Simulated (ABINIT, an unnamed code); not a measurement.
# RbBr (Fm-3m): one GW calculation in two programs, part 2 of 2

At matched settings, how closely do two programs agree for RbBr (Fm-3m)?

ABINIT 10.8.3.22 (patched build) and the unnamed code; PBE and many-body steps on it, plane waves. Known limits of the many-body steps: not at the basis limit; no spin-orbit coupling.

So far. Step 3 (Screening, 4×4×4 mesh, 61 bands, screening to 114.3 eV): Local fields lower ε∞ by 17 %. Step 4 (ABINIT, norm-conserving, Godby-Needs plasmon pole): The gap on the mesh goes from 4.36 eV to 6.55 eV, a correction of +2.18 eV.

The database entry behind the starting cell differs from later determinations by our own check (about 0.5 % short), so it need not match the best structure at ambient conditions.

## (6) ABINIT, norm-conserving, contour deformation

This step: G0W0 on PBE, plane waves, norm-conserving pseudopotentials.

run.abi

```
acell 3*1.0 Angstrom
rprim 
  0.000000000000 3.427000000000 3.427000000000
  3.427000000000 0.000000000000 3.427000000000
  3.427000000000 3.427000000000 -0.000000000000
ntypat 2
znucl 37 35
natom 2
typat 1 2
xred 
  0.000000000000 0.000000000000 0.000000000000
  0.500000000000 0.500000000000 0.500000000000
pp_dirpath "pseudos"
pseudos "Rb.upf, Br.upf"
ecut 19
ngkpt 4 4 4
nshiftk 1
shiftk 0 0 0
kptopt 1
chksymbreak 0
istwfk *1
occopt 1
irdwfk 1
optdriver 4
nband 61
gwcalctyp 2
ecutsigx 19
symsigma 1
nkptgw 1
kptgw 
  0.0000000000 0.0000000000 0.0000000000
bdgw 
  6 12
ecuteps 4.2
irdscr 1
indata_prefix "in"
outdata_prefix "out"
tmpdata_prefix "tmp"
```

Command:

```sh
abinit run.abi > log
```

Numbers of over 12 decimals in the logs are rounded to 6 here.

The program printed:

```text
.Version 10.8.3.22 of ABINIT. v10.8.2 released Aug 2026.

 Symmetries : space group Fm -3 m (#225); Bravais cF (face-center cubic)
[... echo of the input left out ...]
== DATASET  1 ==================================================================
-   mpi_nproc: 1, omp_nthreads: -1 (-1 if OMP is not activated)

--- !DatasetInfo
iteration_state: {dtset: 1, }
dimensions: {natom: 2, nkpt: 8, mband: 61, nsppol: 1, nspinor: 1, nspden: 1, mpw: 2180, }
cutoff_energies: {ecut:  19.0, pawecutdg:  -1.0, }
electrons: {nelect:   1.60000000E+01, charge:   0.00000000E+00, occopt:   1.00000000E+00, tsmear:   1.00000000E-02, }

 SIGMA: Calculation of the GW corrections

 Based on a program developped by R.W. Godby, V. Olevano, G. Onida, and L. Reining.
 Incorporated in ABINIT by V. Olevano, G.-M. Rignanese, and M. Torrent.
.Using double precision arithmetic ; gwpc =  8

[... cell and pseudopotentials left out ...]
--------------------------------------------------------------------------------

 ==== K-mesh for the wavefunctions ====
 Number of points in the irreducible wedge :     8
[... list of points left out ...]
 Together with 48 symmetry operations and time-reversal symmetry
 yields    64 points in the full Brillouin Zone.

 ==== Q-mesh for screening function ====
 Number of points in the irreducible wedge :     8
[... list of points left out ...]
 Together with 48 symmetry operations and time-reversal symmetry
 yields    64 points in the full Brillouin Zone.

 vcoul_init : cutoff-mode = AUXILIARY_FUNCTION
 q-points for optical limit:   1
     1)      0.000010    0.000020    0.000030
 setmesh: FFT mesh size selected  =    36x   36x   36
          total number of points  =        46656

 Number of electrons calculated from density =   16.0000; Expected =   16.0000
[...]
number of symmetry operations                      48
 number of k-points in BZ                           64
 number of q-points in BZ                           64
 number of frequencies for dSigma/dE                 9
 frequency step for dSigma/dE [eV]                0.25
 number of omega for Sigma on real axis              0
 max omega for Sigma on real axis  [eV]           0.00
 zcut for avoiding poles [eV]                     0.10

 EPSILON^-1 parameters (SCR file):
 dimension of the eps^-1 matrix on file            229
 dimension of the eps^-1 matrix used               229
 number of plane-waves for wavefunctions          2109
 number of bands                                    61
 number of q-points in IBZ                           8
 number of frequencies                              24
 number of real frequencies                         16
 number of imag frequencies                          8

 matrix elements of self-energy operator (all in [eV])

 Perturbative Calculation

--- !SelfEnergy_ee
iteration_state: {dtset: 1, }
kpoint     : [   0.000,    0.000,    0.000, ]
spin       : 1
KS_gap     :    4.364
QP_gap     :    6.522
Delta_QP_KS:    2.158
data: !SigmaeeData |
     Band     E0 <VxcDFT>   SigX SigC(E0)      Z dSigC/dE  Sig(E)    E-E0       E
        6  -1.042 -12.668 -16.491   2.066   0.810  -0.235 -14.090  -1.422  -2.464
        6   0.000   0.000   0.000   0.000   0.000   0.000   0.000   0.000   0.000
        7  -1.042 -12.668 -16.491   2.066   0.810  -0.235 -14.090  -1.422  -2.464
[...]
12   6.243  -7.381  -3.248  -2.635   0.862  -0.160  -6.089   1.292   7.535
       12   0.000   0.000   0.000  -0.002   0.000   0.000  -0.002  -0.002  -0.002

== END DATASET(S) ==============================================================
================================================================================

 -outvars: echo values of variables after computation  --------
           etotal      0.0000000000E+00
            nband          61
             nkpt           8
          spgroup         225
 [... the other variables as echoed above ...]

 Calculation completed.
```

Numbers from this step:

```yaml
g0w0_gap_on_the_points_computed: 6.522 eV
starting_gap_on_the_mesh: 4.364 eV
k_of_the_valence_top: 0, 0, 0
k_of_the_conduction_bottom: 0, 0, 0
z_at_the_valence_top: 0.81
z_at_the_conduction_bottom: 0.868
least_direct_g0w0_gap_on_the_computed_points: 6.522 eV
```

Against G0W0 in ABINIT (4×4×4 mesh, 61 bands, screening to 114.3 eV, Godby-Needs plasmon pole), the gap moves by −0.025 eV.

## (7) the unnamed code, norm-conserving, Godby-Needs plasmon pole

This step: unnamed code; G0W0 on PBE, plane waves, norm-conserving pseudopotentials.

G0W0 replaces the xc potential by the self-energy, built once from these orbitals. Only a window of levels is corrected, while the sums run over the empty bands that the input names.

input.yaml

```yaml
crystal:
  lattice:
    - [0.0, 3.427, 3.427]
    - [3.427, 0.0, 3.427]
    - [3.427, 3.427, 0.0]
  atoms:
    - { symbol: Rb, position: [0.0, 0.0, 0.0] }
    - { symbol: Br, position: [0.5, 0.5, 0.5] }
kpoints:
  mp_grid: { grid: [4, 4, 4] }
hamiltonian:
  xc: pbe
  pseudopotentials: { kind: nc, accuracy: standard }
scf:
  occupations: { method: fixed }
gw:
  n_empty_bands: 53
  ecut_chi: 114.29
  qp_bands: [v2, c2]
  qp_kpoints: [[0.0, 0.0, 0.0]]
  screening: { model: godby_needs }
  pair_densities: pseudo
  plasmon_pole_fit_frequency: 16.5551
basis:
  ecutwfc: 517.02
```

Command:

```sh
dft run input.yaml --threads 1 --pin off --max-ram 1382MiB --backend cpu --events-out ev --progress --plain --runs-dir out
```

The program printed:

```text
Warning: basis.ecutwfc = 517.02 eV is below the records' recommended 630 eV, and the density's cutoff is lower with it unless basis.ecutrho_ratio is high enough to keep the records' density cutoff: compare with a run at a higher cutoff
Engine: dft, aarch64-unknown-linux-gnu
Pseudopotentials: kind: nc
Pseudopotential: Rb, nc, valence charge 9, recommended cutoff 630 eV (normal), Rb.nc.paw (PseudoDojo's, or run here from an input of PseudoDojo's; its table is named by hamiltonian.pseudopotentials.accuracy)
Pseudopotential: Br, nc, valence charge 7, recommended cutoff 625.861884 eV (normal), Br.nc.paw (PseudoDojo's, or run here from an input of PseudoDojo's; its table is named by hamiltonian.pseudopotentials.accuracy)
Functional definition: PBE
  parameter kappa = 0.804
  parameter beta = 0.066725
  exchange = pbe_x(kappa = kappa, mu = beta*pi^2/3)
  correlation = pbe_c(beta = beta)
Crystal: 2 atoms, lattice volume = 80.496 Å³
Basis set: ecut = 517.02 eV, 2109 PW (Γ)
Bands: 12, of which v1, the nominal top of the filled ones, is band 8 counted from 1 (7 counted from 0)
Symmetry: 48 space group operations
Space group: Fm-3m (ITA 225), of the structure as read, at distance tolerance 4.3e-5 Å
k-points: 8 of 64
Non-local potential: Rb, projectors of the file, l = 0: 2, l = 1: 2, l = 2: 2, l = 3: 1
Non-local potential: Br, projectors of the file, l = 0: 2, l = 1: 2, l = 2: 2
Initial density: superposition of atomic densities (chi_scale 0.1, normalization cell, long waves kept (reshape's long-wave potential 0.00 eV rms))
Initial wavefunctions: pseudopotential atomic-orbital guess
Functional: x = pbe(κ = 0.804, μ = 0.219515), c = pbe(β = 0.066725)
SCF iter   1: F=—  HF=-1166.922689 eV  |F-HF|=—  |Δ(HF+E_count)|=         —  Δρ=2.80e-2  dr2=1.19e0  ethr=3.10e-3  ⟨swp⟩=5.5  Hψ=562  notcnv=0  defer=7
preconditioner: auto → none  [insulator: Δε(μ)=3.329 eV  Ē_g=13.281 eV  n_scr=14 (ndim 8)  ℏωp=15.5 eV  f_vac=0.000  ε∞_Penn≈2.4]
SCF iter   2: F=—  HF=-1166.414354 eV  |F-HF|=—  |Δ(HF+E_count)|=   5.08e-1  Δρ=6.47e-3  dr2=6.33e-2  ethr=3.10e-3  ⟨swp⟩=3.0  Hψ=257  notcnv=0  defer=8
SCF iter   3: F=—  HF=-1166.414535 eV  |F-HF|=—  |Δ(HF+E_count)|=   1.81e-4  Δρ=3.07e-3  dr2=8.74e-3  ethr=3.96e-4  ⟨swp⟩=2.6  Hψ=174  notcnv=0  defer=14
SCF iter   4: F=—  HF=-1166.420317 eV  |F-HF|=—  |Δ(HF+E_count)|=   5.78e-3  Δρ=6.79e-4  dr2=5.10e-4  ethr=5.46e-5  ⟨swp⟩=3.0  Hψ=154  notcnv=0  defer=14
SCF iter   5: F=—  HF=-1166.420962 eV  |F-HF|=—  |Δ(HF+E_count)|=   6.45e-4  Δρ=9.77e-5  dr2=6.65e-6  ethr=3.19e-6  ⟨swp⟩=2.9  Hψ=176  notcnv=0  defer=14
SCF iter   6: F=—  HF=-1166.420973 eV  |F-HF|=—  |Δ(HF+E_count)|=   1.08e-5  Δρ=2.48e-5  dr2=7.20e-7  ethr=4.15e-8  ⟨swp⟩=2.5  Hψ=196  notcnv=0  defer=14
SCF iter   7: F=-1166.420973 eV  HF=-1166.420973 eV  |F-HF|=1.54e-8  |Δ(HF+E_count)|=   2.80e-7  Δρ=4.19e-6  dr2=2.06e-8  ethr=6.25e-10  ⟨swp⟩=7.2  Hψ=566  notcnv=0
SCF 1 converged in 7 iterations: F = -1166.420973 eV  dr2 = 2.06e-8
NSCF: frozen V_eff on 8 k-points
G₀W₀ screening: q 1/8
[... further progress lines ...]
NSCF: frozen V_eff on 1 k-points
SCF converged after 7 iterations
Free energy (F): -1166.420973 eV
Harris-Foulkes:  -1166.420973 eV  (|F-HF|=1.54e-8)
Internal energy: -1166.420973 eV  (E = F + TS)
E sigma→0 (E₀):  -1166.420973 eV
Fermi energy:    1.268663 eV
--- Per-component energies (eV) ---
  E_band       = -106.436946
  E_kinetic    = 318.322124
  E_local      = -614.899171  (includes V_loc(G=0)·N_el)
  E_nonlocal   = 32.384121
  E_hartree    = 200.695475
  E_xc         = -332.584072
  E_vxc        = -243.633250  (∫ρ·V_xc dr)
  E_ewald      = -770.339449
  E_smearing   = -0.000000  (= −TS)
  E_closure    = 0.000000  (closes the sum)
  Σ components = -1166.420973   (vs F -1166.420973, Δ=0.00e0)
--- Band table (eV; the first three rows and the last of 8) ---
  k-point 0: bands = [... 4 lower, -7.2251, 1.2687, 1.2687, 1.2687, 5.6332, 8.5550, 8.5550, 8.5550]
  k-point 1: bands = [... 4 lower, -7.2015, 0.7091, 1.0841, 1.0841, 6.9017, 8.4216, 9.2759, 9.2759]
  k-point 2: bands = [... 4 lower, -7.1781, 0.2821, 0.9150, 0.9150, 8.0849, 8.9900, 10.7630, 10.7630]
  k-point 7: bands = [... 4 lower, -7.2076, 0.7771, 0.9217, 0.9217, 8.3546, 8.3546, 9.5358, 9.8894]
--- G₀W₀: ω_p = 16.5551 eV, 64 q-points, 53 empty bands' worth ---
  eigenvalues of the whole cell's RPA ε∞ on this k-mesh (on a slab, of 1 + 4πα/V) = 2.3576, 2.3576, 2.3576; static W/v taken at q = 0 is 0.424155
  GN-PPA: 1004328/3209493 pairs with Re ω̃² < 0 across q-mesh
  bands read: the sum over 61 bands ends inside a degenerate multiplet in 3 slots, whose members it reads at an even weight; the widest, k=1: bands 61 to 62 (counted from 1) at 1/2 each
    ik  band        ε_KS         Σx   Σc(E_QP)       V_xc       Z   E_QP_lin       E_QP  E_QP is
     0     7      1.2687   -16.5852     2.4450   -12.6676  0.8157    -0.2211    -0.2039  root
     0     8      1.2687   -16.5852     2.4450   -12.6676  0.8157    -0.2211    -0.2039  root
     0     9      5.6332    -2.8934    -2.7726    -6.3748  0.8690     6.3446     6.3419  root
     0    10      8.5550    -3.2487    -2.8966    -7.3801  0.8637     9.7993     9.7898  root
```

Run time: 5.2 s. Hardware: 1 thread; peak memory 0.35 GiB.

This step gave:

```yaml
g0w0_gap_on_the_points_computed: 6.546 eV
starting_gap_on_the_mesh: 4.365 eV
z_at_the_valence_top: 0.8157
z_at_the_conduction_bottom: 0.8690
k_of_the_valence_top: 0, 0, 0
k_of_the_conduction_bottom: 0, 0, 0
gap_by_the_linearised_equation: 6.566 eV
```

Against G0W0 in ABINIT (4×4×4 mesh, 61 bands, screening to 114.3 eV, Godby-Needs plasmon pole), the gap moves by −0.001 eV.

## (8) the unnamed code, PAW, contour deformation

This step: G0W0 on PBE, plane waves, PAW.

input.yaml, the sections that differ from step 7:

```yaml
hamiltonian:
  xc: pbe
gw:
  n_empty_bands: 53
  ecut_chi: 114.29
  qp_bands: [v2, c2]
  qp_kpoints: [[0.0, 0.0, 0.0]]
  screening: { model: contour_deformation }
# crystal, kpoints, scf: as in step 7
# basis: removed
```

The program printed:

```text
[...]
Crystal: 2 atoms, lattice volume = 80.496 Å³
Basis set: ecut = 420 eV, 1591 PW (Γ)
Bands: 12, of which v1, the nominal top of the filled ones, is band 8 counted from 1 (7 counted from 0)
Symmetry: 48 space group operations
[...]
k-points: 8 of 64
[...]
SCF iter   1: F=—  HF=-6054.052895 eV  |F-HF|=—  |Δ(HF+E_count)|=         —  Δρ=2.36e-4  dr2=7.17e-5  ethr=1.77e-3  ⟨swp⟩=6.2  Hψ=553  notcnv=0  defer=13
[...]
SCF iter   6: F=-6054.053151 eV  HF=-6054.053151 eV  |F-HF|=1.82e-12  |Δ(HF+E_count)|=   1.15e-9  Δρ=3.28e-8  dr2=6.88e-13  ethr=1.00e-12  ⟨swp⟩=6.2  Hψ=511  notcnv=0
SCF 1 converged in 6 iterations: F = -6054.053151 eV  dr2 = 6.88e-13
[...]
NSCF: frozen V_eff on 8 k-points
G₀W₀ screening: q 1/8
[... further progress lines ...]
[...]
SCF converged after 6 iterations
Free energy (F): -6054.053151 eV
[...]
Internal energy: -6054.053151 eV  (E = F + TS)
E sigma→0 (E₀):  -6054.053151 eV
Fermi energy:    1.220170 eV
[...]
--- Band table (eV; the first three rows and the last of 8) ---
  k-point 0: bands = [... 4 lower, -7.2698, 1.2202, 1.2202, 1.2202, 5.5847, 8.5027, 8.5027, 8.5027]
  k-point 1: bands = [... 4 lower, -7.2457, 0.6604, 1.0356, 1.0356, 6.8535, 8.3697, 9.2233, 9.2233]
  k-point 2: bands = [... 4 lower, -7.2220, 0.2330, 0.8662, 0.8662, 8.0351, 8.9402, 10.7098, 10.7098]
  k-point 7: bands = [... 4 lower, -7.2512, 0.7284, 0.8735, 0.8735, 8.3030, 8.3030, 9.4865, 9.8402]
--- G₀W₀: contour deformation, 5 samples at zero and on the imaginary axis and 2 off it, 64 q-points, 53 empty bands' worth ---
[...]
0     7      1.2202   -19.3649     2.4818   -15.4508  0.8057    -0.2393    -0.2120  root
     0     8      1.2202   -19.3649     2.4818   -15.4508  0.8057    -0.2393    -0.2120  root
     0     9      5.5847    -4.1559    -2.7648    -7.6705  0.8641     6.3388     6.3344  root
     0    10      8.5027    -3.7891    -2.9303    -7.9454  0.8563     9.7438     9.7287  root
```

The job ended after 6.2 s (1 thread; peak memory 0.29 GiB).

Numbers from this step:

```yaml
g0w0_gap_on_the_points_computed: 6.546 eV
starting_gap_on_the_mesh: 4.364 eV
z_at_the_valence_top: 0.8057
z_at_the_conduction_bottom: 0.8641
k_of_the_valence_top: 0, 0, 0
k_of_the_conduction_bottom: 0, 0, 0
gap_by_the_linearised_equation: 6.578 eV
```

Against G0W0 in ABINIT (4×4×4 mesh, 61 bands, screening to 114.3 eV, contour deformation), the gap moves by +0.024 eV.

## (9) the unnamed code, norm-conserving, contour deformation

This step: G0W0 on PBE, plane waves, norm-conserving pseudopotentials.

input.yaml, as its differences from that of step 8:

```diff
@@ -12,2 +12,3 @@
   xc: pbe
+  pseudopotentials: { kind: nc, accuracy: standard }
 scf:
@@ -20 +21,4 @@
   screening: { model: contour_deformation }
+  pair_densities: pseudo
+basis:
+  ecutwfc: 517.02
```

The program printed:

```text
[...]
Crystal: 2 atoms, lattice volume = 80.496 Å³
Basis set: ecut = 517.02 eV, 2109 PW (Γ)
Bands: 12, of which v1, the nominal top of the filled ones, is band 8 counted from 1 (7 counted from 0)
Symmetry: 48 space group operations
[...]
k-points: 8 of 64
[...]
k-point 7: bands = [... 4 lower, -7.2076, 0.7771, 0.9217, 0.9217, 8.3546, 8.3546, 9.5358, 9.8894]
[...]
0     7      1.2687   -16.5852     2.4693   -12.6676  0.8047    -0.2075    -0.1796  root
     0     8      1.2687   -16.5852     2.4693   -12.6676  0.8047    -0.2075    -0.1796  root
     0     9      5.6332    -2.8934    -2.7773    -6.3748  0.8640     6.3411     6.3372  root
     0    10      8.5550    -3.2487    -2.9122    -7.3801  0.8563     9.7890     9.7742  root
[key lines of the parts left out:]
SCF converged after 7 iterations
Free energy (F): -1166.420973 eV
Fermi energy:    1.268663 eV
```

It took 6 s on 1 thread; peak memory 0.26 GiB.

This step gave:

| Quantity | Value |
| --- | --- |
| G0W0 gap on the points computed | 6.517 eV |
| starting gap on the mesh | 4.365 eV |
| k of the valence top | 0, 0, 0 |
| k of the conduction bottom | 0, 0, 0 |
| gap by the linearised equation | 6.549 eV |

Against G0W0 in ABINIT (4×4×4 mesh, 61 bands, screening to 114.3 eV, contour deformation), the gap moves by −0.005 eV.

## (10) The runs together

Times are wall times on the hardware named with each run, good to a factor of about two. A run's time includes the screening step that it read.

```
                                              run   mesh  bands  screening cutoff (eV)  DFT gap (eV)  gap on the mesh (eV)  direct (eV)  ε∞ used   time
ABINIT, norm-conserving, Godby-Needs plasmon pole  4×4×4     61                  114.3         4.364                 6.547        6.547     2.36      -
     ABINIT, norm-conserving, contour deformation  4×4×4     61                  114.3         4.364                 6.522        6.522     2.36      -
unnamed code, norm-conserving, Godby-Needs plasmon pole  4×4×4     61                 114.29         4.365                 6.546            -     2.36  5.2 s
                unnamed, PAW, contour deformation  4×4×4     61                 114.29         4.364                 6.546            -     2.36  6.2 s
    unnamed, norm-conserving, contour deformation  4×4×4     61                 114.29         4.365                 6.517            -     2.36    6 s
```

## (11) Summary of results

| Item | Value |
| --- | --- |
| ABINIT, norm-conserving, Godby-Needs plasmon pole | 6.547 eV |
| ABINIT, norm-conserving, contour deformation | 6.522 eV |
| unnamed code, norm-conserving, Godby-Needs plasmon pole | 6.546 eV |
| unnamed code, PAW, contour deformation | 6.546 eV |
| unnamed code, norm-conserving, contour deformation | 6.517 eV |
| known limits | not at the basis limit; no spin-orbit coupling |

**Reading.** The unnamed code, norm-conserving, Godby-Needs plasmon pole lies −0.001 eV from ABINIT, norm-conserving, Godby-Needs plasmon pole; the starts differ by +0.001 eV and the shifts by −0.002 eV. The unnamed code solves the quasiparticle equation for its root while ABINIT linearises it; linearised, the unnamed code gives 6.566 eV, +0.019 eV from ABINIT. The unnamed code, PAW, contour deformation lies +0.024 eV from ABINIT, norm-conserving, contour deformation; the starts differ by +0.001 eV and the shifts by +0.024 eV. The unnamed code solves the quasiparticle equation for its root while ABINIT linearises it; linearised, the unnamed code gives 6.578 eV, +0.056 eV from ABINIT. The unnamed code, norm-conserving, contour deformation lies −0.005 eV from ABINIT, norm-conserving, contour deformation; the starts differ by +0.001 eV and the shifts by −0.006 eV. The unnamed code solves the quasiparticle equation for its root while ABINIT linearises it; linearised, the unnamed code gives 6.549 eV, +0.027 eV from ABINIT. Rows with PAW differ in potentials and in the treatment of core-valence exchange; only pairs with norm-conserving files and the same frequency model test the programs themselves. The unnamed code builds its density on the GW mesh itself and its time holds the whole chain; ABINIT read a density from a denser mesh. Bands and cutoff are finite, so the gap is not at the basis limit. The miss can reach some tenths of an eV and take either sign; the mesh is an error of its own. In the G0W0 runs levels were corrected at 1 k point alone, so a gap called «on the mesh» is the least over those, and an edge elsewhere would be missed. The many-body steps are scalar-relativistic: spin-orbit coupling is not in them.

[Paths, hosts, dates, memory and timing lines, banners, echoed tables and standing remarks are left out of the program output.]

[Logs are printed without paths, hosts, clocks, repeated set-up lines and the standing remarks that a program may print on its own settings, such as how far it seeks lower states.]

[Runs of the session that timed out or met a known fault of the program may be left out.]

[Hosts, paths, dates, database ids (printed as entryN), source tags and the programs' standing remarks are cut or masked in the printed files.]

[G0W0 gaps are taken among the corrected bands and points alone; a level outside them can change the order at an edge.]

[Where the unnamed code stands beside ABINIT at settings called matched, ABINIT's density can come from a denser mesh and the files from another edition; pairs whose starting gaps differed by over 0.03 eV were left out, so agreement reads better than it is.]
